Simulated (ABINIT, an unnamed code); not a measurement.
# Converging GW for H6PbCBr3N (Pm) in ABINIT, part 2 of 2

Aim: raise bands and screening cutoff together for H6PbCBr3N (Pm) and follow gap.

ABINIT 10.8.3; PBEsol and many-body steps on it, plane waves. Known limits of the many-body steps: not at the basis limit; no spin-orbit coupling; coarse k mesh.

So far. Step 3 (Screening, 2×2×2 mesh, 107 bands, screening to 62.6 eV): Local fields lower ε∞ by 12 %. On a Γ-centred mesh this coarse the value itself is usually too large, while a short band sum pulls it down. Step 4 (107 bands, 62.6 eV): The gap on the mesh goes from 2.00 eV to 3.86 eV, a correction of +1.86 eV.

## Step 6: 251 bands, 114.3 eV

This step: G0W0 on PBEsol, plane waves, norm-conserving pseudopotentials.

run.abi

```
acell 3*1.0 Angstrom
rprim 
  6.038531000000 -0.000000000000 -0.000000000000
  -0.000000000000 6.059680000000 0.000000000000
  -0.007679000000 0.000000000000 6.128174000000
ntypat 5
znucl 1 82 6 35 7
natom 12
typat 1 1 1 1 1 1 2 3 4 4 4 5
xred 
  0.218258000000 0.862101000000 0.968190000000
  0.177786000000 -0.000000000000 0.198636000000
  0.825095000000 0.851944000000 0.061619000000
  0.869341000000 -0.000000000000 0.811715000000
  0.825095000000 0.148056000000 0.061619000000
  0.218258000000 0.137899000000 0.968190000000
  0.475266000000 0.500000000000 0.477994000000
  0.897311000000 -0.000000000000 0.988520000000
  0.430028000000 0.500000000000 0.972748000000
  0.434852000000 -0.000000000000 0.512708000000
  0.966538000000 0.500000000000 0.440736000000
  0.140606000000 -0.000000000000 0.032465000000
pp_dirpath "pseudos"
pseudos "H.upf, Pb.upf, C.upf, Br.upf, N.upf"
ecut 37
ngkpt 2 2 2
nshiftk 1
shiftk 0 0 0
kptopt 1
chksymbreak 0
istwfk *1
occopt 1
irdwfk 1
optdriver 4
nband 251
gwcalctyp 0
ecutsigx 37
symsigma 1
nkptgw 2
kptgw 
  0.5000000000 0.5000000000 0.5000000000
  0.0000000000 0.0000000000 0.0000000000
bdgw 
  43 46
  43 46
ecuteps 4.2
irdscr 1
ppmodel 1
indata_prefix "in"
outdata_prefix "out"
tmpdata_prefix "tmp"
```

Started as:

```sh
$ OMP_NUM_THREADS=1 mpirun -n 16 abinit run.abi > log
```

Numbers of over 12 decimals in the logs are rounded to 6 here.

Output:

```text
.Version 10.8.3 of ABINIT. v10.8.2 released Aug 2026.

 Symmetries : space group Pm (#  6); Bravais mP (primitive monocl.)
[... echo of the input left out ...]
== DATASET  1 ==================================================================
-   mpi_nproc: 16, omp_nthreads: 1 (-1 if OMP is not activated)

--- !DatasetInfo
iteration_state: {dtset: 1, }
dimensions: {natom: 12, nkpt: 8, mband: 251, nsppol: 1, nspinor: 1, nspden: 1, mpw: 16306, }
cutoff_energies: {ecut:  37.0, pawecutdg:  -1.0, }
electrons: {nelect:   8.80000000E+01, charge:   0.00000000E+00, occopt:   1.00000000E+00, tsmear:   1.00000000E-02, }

 SIGMA: Calculation of the GW corrections

 Based on a program developped by R.W. Godby, V. Olevano, G. Onida, and L. Reining.
 Incorporated in ABINIT by V. Olevano, G.-M. Rignanese, and M. Torrent.
.Using double precision arithmetic ; gwpc =  8

[... cell and pseudopotentials left out ...]
--------------------------------------------------------------------------------

 ==== K-mesh for the wavefunctions ====
 Number of points in the irreducible wedge :     8
[... list of points left out ...]
 Together with  2 symmetry operations and time-reversal symmetry
 yields     8 points in the full Brillouin Zone.

 ==== Q-mesh for screening function ====
 Number of points in the irreducible wedge :     8
[... list of points left out ...]
 Together with  2 symmetry operations and time-reversal symmetry
 yields     8 points in the full Brillouin Zone.

 vcoul_init : cutoff-mode = AUXILIARY_FUNCTION
 q-points for optical limit:   1
     1)      0.000010    0.000020    0.000030
 setmesh: FFT mesh size selected  =    64x   64x   64
          total number of points  =       262144

 Number of electrons calculated from density =   88.0000; Expected =   88.0000
[...]
number of omega for Sigma on real axis              0
 max omega for Sigma on real axis  [eV]           0.00
 zcut for avoiding poles [eV]                     0.10

 EPSILON^-1 parameters (SCR file):
 dimension of the eps^-1 matrix on file            619
 dimension of the eps^-1 matrix used               619
 number of plane-waves for wavefunctions         16279
 number of bands                                   251
 number of q-points in IBZ                           8
 number of frequencies                               2
 number of real frequencies                          1
 number of imag frequencies                          1

 matrix elements of self-energy operator (all in [eV])

 Perturbative Calculation

--- !SelfEnergy_ee
iteration_state: {dtset: 1, }
kpoint     : [   0.500,    0.500,    0.500, ]
spin       : 1
KS_gap     :    2.005
QP_gap     :    3.834
Delta_QP_KS:    1.829
data: !SigmaeeData |
     Band     E0 <VxcDFT>   SigX SigC(E0)      Z dSigC/dE  Sig(E)    E-E0       E
       43  -0.462 -14.394 -19.340   2.886   0.786  -0.273 -16.012  -1.618  -2.080
       44   0.350 -15.279 -18.521   1.901   0.798  -0.253 -16.349  -1.070  -0.720
       45   2.354 -10.622  -6.649  -3.044   0.817  -0.224  -9.864   0.759   3.113
[...]
--- !SelfEnergy_ee
iteration_state: {dtset: 1, }
kpoint     : [   0.000,    0.000,    0.000, ]
spin       : 1
KS_gap     :    5.072
QP_gap     :    7.196
Delta_QP_KS:    2.124
data: !SigmaeeData |
     Band     E0 <VxcDFT>   SigX SigC(E0)      Z dSigC/dE  Sig(E)    E-E0       E
[...]
45   4.408  -7.707  -3.909  -3.154   0.839  -0.191  -7.167   0.540   4.948
       46   5.519 -11.746  -7.688  -3.270   0.802  -0.247 -11.114   0.632   6.151

== END DATASET(S) ==============================================================
================================================================================

 -outvars: echo values of variables after computation  --------
           etotal      0.0000000000E+00
            nband         251
             nkpt           8
          spgroup           6
 [... the other variables as echoed above ...]

 Calculation completed.
```

This step gave:

```yaml
g0w0_gap_on_the_points_computed: 3.833 eV
starting_gap_on_the_mesh: 2.005 eV
k_of_the_valence_top: 0.5, 0.5, 0.5
k_of_the_conduction_bottom: 0.5, 0.5, 0.5
z_at_the_valence_top: 0.798
z_at_the_conduction_bottom: 0.817
least_direct_g0w0_gap_on_the_computed_points: 3.833 eV
```

Against G0W0 in ABINIT (2×2×2 mesh, 107 bands, screening to 62.6 eV, Godby-Needs plasmon pole), the gap moves by −0.030 eV.

## Step 7: Screening, 2×2×2 mesh, 553 bands, screening to 176.9 eV

This step: RPA screening on PBEsol, plane waves, norm-conserving pseudopotentials.

Changes to run.abi since step 6:

```diff
@@ -33,17 +33,8 @@
 irdwfk 1
-optdriver 4
-nband 251
-gwcalctyp 0
-ecutsigx 37
-symsigma 1
-nkptgw 2
-kptgw 
-  0.5000000000 0.5000000000 0.5000000000
-  0.0000000000 0.0000000000 0.0000000000
-bdgw 
-  43 46
-  43 46
-ecuteps 4.2
-irdscr 1
-ppmodel 1
+optdriver 3
+nband 553
+ecuteps 6.5
+inclvkb 2
+awtr 1
+symchi 1
 indata_prefix "in"
```

Output:

```text
.Version 10.8.3 of ABINIT. v10.8.2 released Aug 2026.

 Symmetries : space group Pm (#  6); Bravais mP (primitive monocl.)
[... echo of the input left out ...]
== DATASET  1 ==================================================================
-   mpi_nproc: 16, omp_nthreads: 1 (-1 if OMP is not activated)

--- !DatasetInfo
iteration_state: {dtset: 1, }
dimensions: {natom: 12, nkpt: 8, mband: 553, nsppol: 1, nspinor: 1, nspden: 1, mpw: 16306, }
cutoff_energies: {ecut:  37.0, pawecutdg:  -1.0, }
[...]
--------------------------------------------------------------------------------
[... chi0 elements left out ...]
 For q-point:  0.000010 0.000020 0.000030
  dielectric constant =   6.4436
  dielectric constant without local fields =   7.3635

  Average fulfillment of the sum rule on Im[epsilon] for q-point    1 :     77.57  [%]
[... wings left out ...]
  q-point number  2        q = ( 0.500000, 0.000000, 0.000000) [r.l.u.]
--------------------------------------------------------------------------------
[... chi0 elements left out ...]
  Average fulfillment of the sum rule on Im[epsilon] for q-point    2 :     81.27  [%]

 [... 6 further q-points ...]
```

Numbers from this step:

| Quantity | Value |
| --- | --- |
| ε∞ with local fields, on this mesh, along the program's q direction | 6.444 |
| the same without local fields | 7.364 |
| plasma frequency | 23.26 eV |
| plane waves in the screening matrix | 1213 |

## Step 8: 553 bands, 176.9 eV

This step: G0W0 on PBEsol, plane waves, norm-conserving pseudopotentials.

Changes to run.abi since step 7:

```diff
@@ -33,8 +33,17 @@
 irdwfk 1
-optdriver 3
+optdriver 4
 nband 553
+gwcalctyp 0
+ecutsigx 37
+symsigma 1
+nkptgw 2
+kptgw 
+  0.5000000000 0.5000000000 0.5000000000
+  0.0000000000 0.0000000000 0.0000000000
+bdgw 
+  43 46
+  43 46
 ecuteps 6.5
-inclvkb 2
-awtr 1
-symchi 1
+irdscr 1
+ppmodel 1
 indata_prefix "in"
```

Output:

```text
.Version 10.8.3 of ABINIT. v10.8.2 released Aug 2026.

 Symmetries : space group Pm (#  6); Bravais mP (primitive monocl.)
[... echo of the input left out ...]
== DATASET  1 ==================================================================
-   mpi_nproc: 16, omp_nthreads: 1 (-1 if OMP is not activated)

--- !DatasetInfo
iteration_state: {dtset: 1, }
dimensions: {natom: 12, nkpt: 8, mband: 553, nsppol: 1, nspinor: 1, nspden: 1, mpw: 16306, }
cutoff_energies: {ecut:  37.0, pawecutdg:  -1.0, }
[...]
Band     E0 <VxcDFT>   SigX SigC(E0)      Z dSigC/dE  Sig(E)    E-E0       E
[...]
45   4.408  -7.707  -3.909  -3.290   0.838  -0.193  -7.281   0.426   4.834
       46   5.519 -11.746  -7.688  -3.574   0.800  -0.251 -11.359   0.387   5.906

== END DATASET(S) ==============================================================
================================================================================

 -outvars: echo values of variables after computation  --------
           etotal      0.0000000000E+00
            nband         553
             nkpt           8
          spgroup           6
 [... the other variables as echoed above ...]

 Calculation completed.
```

This step gave:

```yaml
g0w0_gap_on_the_points_computed: 3.877 eV
starting_gap_on_the_mesh: 2.005 eV
k_of_the_valence_top: 0.5, 0.5, 0.5
k_of_the_conduction_bottom: 0.5, 0.5, 0.5
least_direct_g0w0_gap_on_the_computed_points: 3.877 eV
```

Against G0W0 in ABINIT (2×2×2 mesh, 251 bands, screening to 114.3 eV, Godby-Needs plasmon pole), the gap moves by +0.044 eV.

## Step 9: The runs together

```csv
run,mesh,bands,screening cutoff (eV),DFT gap (eV),gap on the mesh (eV),direct (eV),ε∞ used
"107 bands, 62.6 eV",2×2×2,107,62.6,2.005,3.863,3.863,6.46
"251 bands, 114.3 eV",2×2×2,251,114.3,2.005,3.833,3.833,6.44
"553 bands, 176.9 eV",2×2×2,553,176.9,2.005,3.877,3.877,6.44
```

## Step 10: Outcome

- 107 bands, 62.6 eV: 3.863 eV
- 251 bands, 114.3 eV: 3.833 eV
- 553 bands, 176.9 eV: 3.877 eV
- known limits: not at the basis limit; no spin-orbit coupling; coarse k mesh

In words: From the first rung to the last the gap moves by +0.01 eV. The gap turns back along the series, so no limit is drawn from it. In the G0W0 runs levels were corrected at 2 k points alone, so a gap called «on the mesh» is the least over those, and an edge elsewhere would be missed. The 2×2×2 mesh is coarse for this cell, which bears on the long-range parts of exchange and screening. Where an edge is built on 6p states of lead, bismuth or thallium, scalar-relativistic gaps usually stand too wide, by a few tenths to over one eV. The many-body steps are scalar-relativistic: spin-orbit coupling is not in them.

[Paths, hosts, dates, memory and timing lines, banners, echoed tables and standing remarks are left out of the program output.]

[Logs are printed without paths, hosts, clocks, repeated set-up lines and the standing remarks that a program may print on its own settings, such as how far it seeks lower states.]

[Runs of the session that timed out or met a known fault of the program may be left out.]

[Hosts, paths, dates, database ids (printed as entryN), source tags and the programs' standing remarks are cut or masked in the printed files.]

[G0W0 gaps are taken among the corrected bands and points alone; a level outside them can change the order at an edge.]

[Where the unnamed code stands beside ABINIT at settings called matched, ABINIT's density can come from a denser mesh and the files from another edition; pairs whose starting gaps differed by over 0.03 eV were left out, so agreement reads better than it is.]
